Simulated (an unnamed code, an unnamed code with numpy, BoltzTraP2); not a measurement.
# SiC (Moissanite 6H): gap and masses at several levels of theory, part 2 of 2

Wanted: gap, extrema and masses of SiC (Moissanite 6H) under several levels of theory at one cell.

unnamed code; DFT PBEsol, scalar-relativistic, plane waves, PAW (the session's first sound run).

So far, gap on the ground-state mesh (eV): step 2 (run at the given cell, PBEsol) 1.93; step 4 (self-consistent run, PBE with spin–orbit coupling, PBE spin-orbit) 2.03; step 6 (ground state, BLYP) 2.34; step 8 (ground state, r2SCAN) 2.39.

The database entry behind the starting cell differs from later determinations by our own check (an axis about 0.5 % long against later determinations), so it need not match the best structure at ambient conditions.

### 9. Curvature at the band edges, r2SCAN

Level of this step: DFT r2SCAN, scalar-relativistic, plane waves, PAW (unnamed code).

File input.yaml:

```yaml
crystal:
  lattice:
    - [3.0950002167, 0.0, 0.0]
    - [-1.5475001083, 2.6803488124, 0.0]
    - [0.0, 0.0, 15.17]
  atoms:
    - { symbol: Si, position: [0.0, 0.0, 0.1250583494] }
    - { symbol: Si, position: [0.0, 0.0, 0.6250583494] }
    - { symbol: Si, position: [0.3333333333, 0.6666666667, 0.2918384344] }
    - { symbol: Si, position: [0.6666666667, 0.3333333333, 0.7918384344] }
    - { symbol: Si, position: [0.3333333333, 0.6666666667, 0.9583279452] }
    - { symbol: Si, position: [0.6666666667, 0.3333333333, 0.4583279452] }
    - { symbol: C, position: [0.0, 0.0, -0.0003377884] }
    - { symbol: C, position: [0.0, 0.0, 0.4996622116] }
    - { symbol: C, position: [0.3333333333, 0.6666666667, 0.1668127793] }
    - { symbol: C, position: [0.6666666667, 0.3333333333, 0.6668127793] }
    - { symbol: C, position: [0.3333333333, 0.6666666667, 0.83330028] }
    - { symbol: C, position: [0.6666666667, 0.3333333333, 0.33330028] }
kpoints:
  mp_grid: { grid: [12, 12, 2] }
hamiltonian:
  xc: r2scan
scf:
  occupations: { method: gaussian, width: 0.01 }
  n_extra_bands: 18
output:
  eigenvalues: true
  eigenstates:
    kpoints:
      - [0.0, -0.5, 0.184008297]
      - [0.003940677, -0.501970338, 0.184008297]
      - [0.0, -0.496587274, 0.184008297]
      - [0.0, -0.5, 0.203323341]
      - [0.002786479, -0.498980078, 0.184008297]
      - [0.002786479, -0.503806401, 0.184008297]
      - [0.002786479, -0.50139324, 0.197666095]
      - [0.002786479, -0.50139324, 0.170350498]
      [... 98 more points cut here ...]
checkpoint:
  read: start.run
  write: ck
  compress: false
  write_wavefunctions: false
  write_every: 100000
```

Command:

```console
dft run input.yaml --threads 4 --pin off --max-ram 16384MiB --backend cpu --events-out ev --progress --plain --runs-dir out
```

Numbers of over 12 decimals in the logs are rounded to 6 here.

The program printed:

```text
[...]
Crystal: 12 atoms, lattice volume = 125.845 Å³
Basis set: ecut = 500 eV, 3211 PW (Γ), exchange–correlation on 96×96×480 points (64 copies of the dense FFT grid, shifted against one another)
Bands: 42, of which v1, the nominal top of the filled ones, is band 24 counted from 1 (23 counted from 0)
Symmetry: 12 space group operations
[...]
k-points: 38 of 288
[...]
--- Band table (eV; the first three rows and the last of 38) ---
  k-point 0: bands = [... 20 lower, 8.9199, 9.2126, 9.2362, 9.2362, 14.8249, 15.0049, 15.4068, 15.9246, ... 14 higher]
  k-point 1: bands = [... 20 lower, 9.1359, 9.1359, 9.1359, 9.1359, 14.8950, 14.8950, 15.6463, 15.6463, ... 14 higher]
  k-point 2: bands = [... 20 lower, 8.7703, 8.8040, 9.1312, 9.1850, 15.1502, 15.3543, 15.6011, 16.0683, ... 14 higher]
  k-point 37: bands = [... 20 lower, 6.5309, 6.5309, 6.9141, 6.9141, 13.3449, 13.3449, 14.0386, 14.0386, ... 14 higher]
[key lines of the parts left out:]
SCF converged after 2 iterations
Free energy (F): -5347.986664 eV
Fermi energy:    10.432628 eV
```

It took 23 s on 4 threads of Arm Neoverse V2, shared host; peak memory 0.84 GiB; 91 s of CPU time.

This step gave:

- gap: 2.390 eV
- least direct gap at the extrema: 3.568 eV

Principal masses from central differences at 0.008 and 0.03 1/Å; none where several bands meet, where no mass tensor could be fitted or where the gap at the point is too small for a parabola. Band extrema:

| band | point | k1 | k2 | k3 | valleys in the zone | degeneracy | E - E_VBM (eV) | direct gap there (eV) | m1 (m_e) | m2 (m_e) | m3 (m_e) | DOS mass of one valley (m_e) | conductivity mass (m_e) | non-parabolicity (1/eV) |
| --- | --- | --- | --- | --- | --- | --- | --- | --- | --- | --- | --- | --- | --- | --- |
| conduction | (0,-0.5,0.18) | 0 | -0.5 | 0.184 | 6 | 1 | 2.39 | 3.568 | 0.243 | 0.703 | 2.4 | 0.743 | 0.504 | - |
| valence | Γ | 0 | 0 | 0 | 1 | 2 | 0 | 5.589 | - | - | - | - | - | - |

The gap goes from 1.92 eV at the first level to 2.39 eV.

### 10. Self-consistent run, PBE

The same cell under PBE, so that only the level of theory changes.

This step: DFT PBE, scalar-relativistic, plane waves, PAW (unnamed code).

input.yaml, the sections that differ from step 9:

```yaml
hamiltonian:
  xc: pbe
scf:
  occupations: { method: gaussian, width: 0.01 }
output:
  forces: true
  stress: true
  eigenvalues: true
  populations: true
# crystal, kpoints: as in step 9
# checkpoint: removed
```

The program printed:

```text
[...]
Crystal: 12 atoms, lattice volume = 125.845 Å³
Basis set: ecut = 420 eV, 2451 PW (Γ), exchange–correlation on 48×48×216 points (8 copies of the dense FFT grid, shifted against one another)
Bands: 36, of which v1, the nominal top of the filled ones, is band 24 counted from 1 (23 counted from 0)
Symmetry: 12 space group operations
[...]
k-points: 38 of 288
[...]
--- Löwdin populations: 12 sites ---
  site symbol       q [e]
     0     Si      2.9530
     1     Si      2.9530
     2     Si      2.9533
     3     Si      2.9533
     4     Si      2.9401
     5     Si      2.9401
     6      C      4.9821
     7      C      4.9821
     8      C      4.9715
     9      C      4.9715
    10      C      4.9691
    11      C      4.9691
  spilling = 0.009623 (of n_electrons = 48.000000)
[key lines of the parts left out:]
SCF converged after 6 iterations
Free energy (F): -5322.969334 eV
Fermi energy:    10.369058 eV
P = ⅓ Tr σ = 0.2331 GPa (2.331 kbar)
```

The job ended after 4.2 s (4 threads; peak memory 0.47 GiB; 16 s of CPU time).

This step gave:

- free energy: -5322.9693 eV
- pressure: 0.2331 GPa
- energy per atom: -443.5808 eV
- gap on the ground-state mesh: 2.035 eV
- direct gap on the ground-state mesh: 3.128 eV

Against step 8 (now PBE and cutoff 420 eV), the gap on the ground-state mesh goes from 2.39 to 2.03 eV and the direct gap on the ground-state mesh goes from 3.54 eV to 3.13 eV.

### 11. Effective masses, PBE

input.yaml, as its differences from that of step 10:

```diff
@@ -24,6 +24,21 @@
   occupations: { method: gaussian, width: 0.01 }
+  n_extra_bands: 18
 output:
-  forces: true
-  stress: true
   eigenvalues: true
-  populations: true
+  eigenstates:
+    kpoints:
+      - [0.0, -0.5, 0.231555536]
+      - [0.003940677, -0.501970338, 0.231555536]
+      - [0.0, -0.496587274, 0.231555536]
+      - [0.0, -0.5, 0.25087058]
+      - [0.002786479, -0.498980078, 0.231555536]
+      - [0.002786479, -0.503806401, 0.231555536]
+      - [0.002786479, -0.50139324, 0.245213335]
+      - [0.002786479, -0.50139324, 0.217897738]
+      [... 98 more points cut here ...]
+checkpoint:
+  read: start.run
+  write: ck
+  compress: false
+  write_wavefunctions: false
+  write_every: 100000
```

The program printed:

```text
[...]
Crystal: 12 atoms, lattice volume = 125.845 Å³
Basis set: ecut = 420 eV, 2451 PW (Γ)
Bands: 42, of which v1, the nominal top of the filled ones, is band 24 counted from 1 (23 counted from 0)
Symmetry: 12 space group operations
[...]
k-points: 38 of 288
[...]
--- Band table (eV; the first three rows and the last of 38) ---
  k-point 0: bands = [... 20 lower, 9.0497, 9.3268, 9.3516, 9.3516, 14.3945, 14.5670, 14.9712, 15.4805, ... 14 higher]
  k-point 1: bands = [... 20 lower, 9.2558, 9.2558, 9.2558, 9.2558, 14.4619, 14.4619, 15.2047, 15.2047, ... 14 higher]
  k-point 2: bands = [... 20 lower, 8.9052, 8.9392, 9.2490, 9.3036, 14.7178, 14.9120, 15.1621, 15.6294, ... 14 higher]
  k-point 37: bands = [... 20 lower, 6.7475, 6.7475, 7.1182, 7.1182, 13.0291, 13.0291, 13.6838, 13.6838, ... 14 higher]
[key lines of the parts left out:]
SCF converged after 6 iterations
Free energy (F): -5322.969461 eV
Fermi energy:    10.369047 eV
```

Run time: 16 s. Hardware: 4 threads; peak memory 0.57 GiB; 62 s of CPU time.

This step gave:

```
free energy                     : -5322.9695 eV
gap                             : 2.028 eV
least direct gap at the extrema : 3.167 eV
```

Principal masses from central differences at 0.008 and 0.03 1/Å; none where several bands meet, where no mass tensor could be fitted or where the gap at the point is too small for a parabola. Band extrema:

| band | point | k1 | k2 | k3 | valleys in the zone | degeneracy | E - E_VBM (eV) | direct gap there (eV) | m1 (m_e) | m2 (m_e) | m3 (m_e) | DOS mass of one valley (m_e) | conductivity mass (m_e) | non-parabolicity (1/eV) |
| --- | --- | --- | --- | --- | --- | --- | --- | --- | --- | --- | --- | --- | --- | --- |
| conduction | (0,-0.5,0.23) | 0 | -0.5 | 0.2316 | 6 | 1 | 2.028 | 3.167 | 0.24 | 0.743 | 1.61 | 0.66 | 0.489 | - |
| valence | Γ | 0 | 0 | 0 | 1 | 2 | 0 | 5.043 | - | - | - | - | - | - |

The gap goes from 1.92 eV at the first level to 2.03 eV.

### 12. Self-consistent run, LDA

This step: DFT LDA, scalar-relativistic, plane waves, PAW (unnamed code).

input.yaml, the sections that differ from step 11:

```yaml
hamiltonian:
  xc: lda
scf:
  occupations: { method: gaussian, width: 0.01 }
output:
  forces: true
  stress: true
  eigenvalues: true
  populations: true
  write_density: true
  write_potential: true
  elf: true
  volumetric_format: npy
# crystal, kpoints: as in step 11
# checkpoint: removed
```

The program printed:

```text
[...]
Crystal: 12 atoms, lattice volume = 125.845 Å³
Basis set: ecut = 420 eV, 2451 PW (Γ)
Bands: 36, of which v1, the nominal top of the filled ones, is band 24 counted from 1 (23 counted from 0)
Symmetry: 12 space group operations
[...]
k-points: 38 of 288
[...]
--- Löwdin populations: 12 sites ---
  site symbol       q [e]
     0     Si      2.9780
     1     Si      2.9780
     2     Si      2.9782
     3     Si      2.9782
     4     Si      2.9652
     5     Si      2.9652
     6      C      4.9579
     7      C      4.9579
     8      C      4.9474
     9      C      4.9474
    10      C      4.9452
    11      C      4.9452
  spilling = 0.009504 (of n_electrons = 48.000000)
[key lines of the parts left out:]
SCF converged after 6 iterations
Free energy (F): -5113.120037 eV
Fermi energy:    10.109359 eV
P = ⅓ Tr σ = -7.2767 GPa (-72.767 kbar)
```

Elapsed: 4.5 s, on 4 threads; peak memory 0.45 GiB.

This step gave:

| Item | Value |
| --- | --- |
| free energy | -5113.1200 eV |
| pressure | -7.277 GPa |
| energy per atom | -426.0933 eV |
| gap on the ground-state mesh | 1.987 eV |
| direct gap on the ground-state mesh | 3.083 eV |

Between step 6 and this run (LDA) the value for the gap on the ground-state mesh moves from 2.34 eV to 1.99 eV.

### 13. Effective masses, LDA

input.yaml, as its differences from that of step 12:

```diff
@@ -24,10 +24,21 @@
   occupations: { method: gaussian, width: 0.01 }
+  n_extra_bands: 18
 output:
-  forces: true
-  stress: true
   eigenvalues: true
-  populations: true
-  write_density: true
-  write_potential: true
-  elf: true
-  volumetric_format: npy
+  eigenstates:
+    kpoints:
+      - [0.0, -0.5, 0.239509515]
+      - [0.003940677, -0.501970338, 0.239509515]
+      - [0.0, -0.496587274, 0.239509515]
+      - [0.0, -0.5, 0.258824559]
+      - [0.002786479, -0.498980078, 0.239509515]
+      - [0.002786479, -0.503806401, 0.239509515]
+      - [0.002786479, -0.50139324, 0.253167314]
+      - [0.002786479, -0.50139324, 0.225851717]
+      [... 98 more points cut here ...]
+checkpoint:
+  read: start.run
+  write: ck
+  compress: false
+  write_wavefunctions: false
+  write_every: 100000
```

The program printed:

```text
[...]
Crystal: 12 atoms, lattice volume = 125.845 Å³
Basis set: ecut = 420 eV, 2451 PW (Γ)
Bands: 42, of which v1, the nominal top of the filled ones, is band 24 counted from 1 (23 counted from 0)
Symmetry: 12 space group operations
[...]
k-points: 38 of 288
[...]
--- Band table (eV; the first three rows and the last of 38) ---
  k-point 0: bands = [... 20 lower, 8.8116, 9.0902, 9.1156, 9.1156, 14.1129, 14.2840, 14.6888, 15.2076, ... 14 higher]
  k-point 1: bands = [... 20 lower, 9.0195, 9.0195, 9.0195, 9.0195, 14.1796, 14.1796, 14.9221, 14.9221, ... 14 higher]
  k-point 2: bands = [... 20 lower, 8.6762, 8.7007, 9.0121, 9.0677, 14.4229, 14.6150, 14.8598, 15.3164, ... 14 higher]
  k-point 37: bands = [... 20 lower, 6.5007, 6.5007, 6.8730, 6.8730, 12.7033, 12.7033, 13.3744, 13.3744, ... 14 higher]
[key lines of the parts left out:]
SCF converged after 2 iterations
Free energy (F): -5113.120037 eV
Fermi energy:    10.109343 eV
```

Run time: 15 s. Hardware: 4 threads; peak memory 0.57 GiB.

Numbers from this step:

```yaml
gap: 1.980 eV
gap_on_the_ground_state_mesh: 1.988 eV
least_direct_gap_at_the_extrema: 3.125 eV
```

Principal masses from central differences at 0.008 and 0.03 1/Å; none where several bands meet, where no mass tensor could be fitted or where the gap at the point is too small for a parabola. Band extrema:

| band | point | k1 | k2 | k3 | valleys in the zone | degeneracy | E - E_VBM (eV) | direct gap there (eV) | m1 (m_e) | m2 (m_e) | m3 (m_e) | DOS mass of one valley (m_e) | conductivity mass (m_e) | non-parabolicity (1/eV) |
| --- | --- | --- | --- | --- | --- | --- | --- | --- | --- | --- | --- | --- | --- | --- |
| conduction | (0,-0.5,0.24) | 0 | -0.5 | 0.2395 | 6 | 1 | 1.98 | 3.125 | 0.238 | 0.757 | 1.56 | 0.656 | 0.487 | - |
| valence | Γ | 0 | 0 | 0 | 1 | 2 | 0 | 4.997 | - | - | - | - | - | - |

The gap goes from 1.92 eV at the first level to 1.98 eV.

### 14. The levels side by side

This step: a comparison of the levels above (unnamed code with numpy post-processing).

Conductivity masses. Electrons: from the curvature at the edge. Holes: thermal values at 300 K, over all valleys and branches. CPU times add up the ground-state, band and mass runs of each level on shared hosts; where the first level's ground state is a relaxation, they do not compare like with like.

| level | gap (eV) | VBM | CBM | electron conductivity mass (mₑ) | hole conductivity mass (mₑ) | CPU (s) |
| --- | --- | --- | --- | --- | --- | --- |
| PBEsol, PAW | 1.919 | Γ | k = (0, -0.5, 0.24) | 0.476 | 1.22 | 258 |
| PBE, spin-orbit coupling, PAW | 2.024 | Γ | k = (0, -0.5, 0.23) | 0.489 | 1.26 | 1555 |
| BLYP, PAW | 2.334 | Γ | k = (0, -0.5, 0.21) | 0.53 | 1.25 | 202 |
| r2SCAN, PAW | 2.390 | Γ | k = (0, -0.5, 0.18) | 0.504 | 1.18 | 314 |
| PBE, PAW | 2.028 | Γ | k = (0, -0.5, 0.23) | 0.489 | 1.23 | 212 |
| LDA, PAW | 1.980 | Γ | k = (0, -0.5, 0.24) | 0.487 | 1.23 | 197 |

### 15. Results

```
PBEsol, PAW                   : gap 1.92 eV, Γ to k = (0, -0.5, 0.24), electron conductivity mass 0.476 mₑ
PBE, spin-orbit coupling, PAW : gap 2.02 eV, Γ to k = (0, -0.5, 0.23), electron conductivity mass 0.489 mₑ
BLYP, PAW                     : gap 2.33 eV, Γ to k = (0, -0.5, 0.21), electron conductivity mass 0.53 mₑ
r2SCAN, PAW                   : gap 2.39 eV, Γ to k = (0, -0.5, 0.18), electron conductivity mass 0.504 mₑ
PBE, PAW                      : gap 2.03 eV, Γ to k = (0, -0.5, 0.23), electron conductivity mass 0.489 mₑ
LDA, PAW                      : gap 1.98 eV, Γ to k = (0, -0.5, 0.24), electron conductivity mass 0.487 mₑ
```

In words: The electron mass stays between 0.476 and 0.53 mₑ. At the common cell the levels leave pressures from -7.3 to 4.8 GPa; each relaxed on its own would give another gap. Spin–orbit coupling changes the gap by 0.00 eV. Every level here is semilocal, and such functionals tend to give gaps that are too small, so their spread is no measure of the error. All levels share one cell, so the differences come from the level of theory, with the cutoffs and files that go with it.

[Launcher and loader lines and one remark on files are left out of these logs.]

[Logs are printed without paths, hosts, clocks, repeated set-up lines and the standing remarks that a program may print on its own settings, such as how far it seeks lower states.]

[Hosts, paths, dates, database ids (printed as entryN), source tags and the programs' standing remarks are cut or masked in the printed files.]
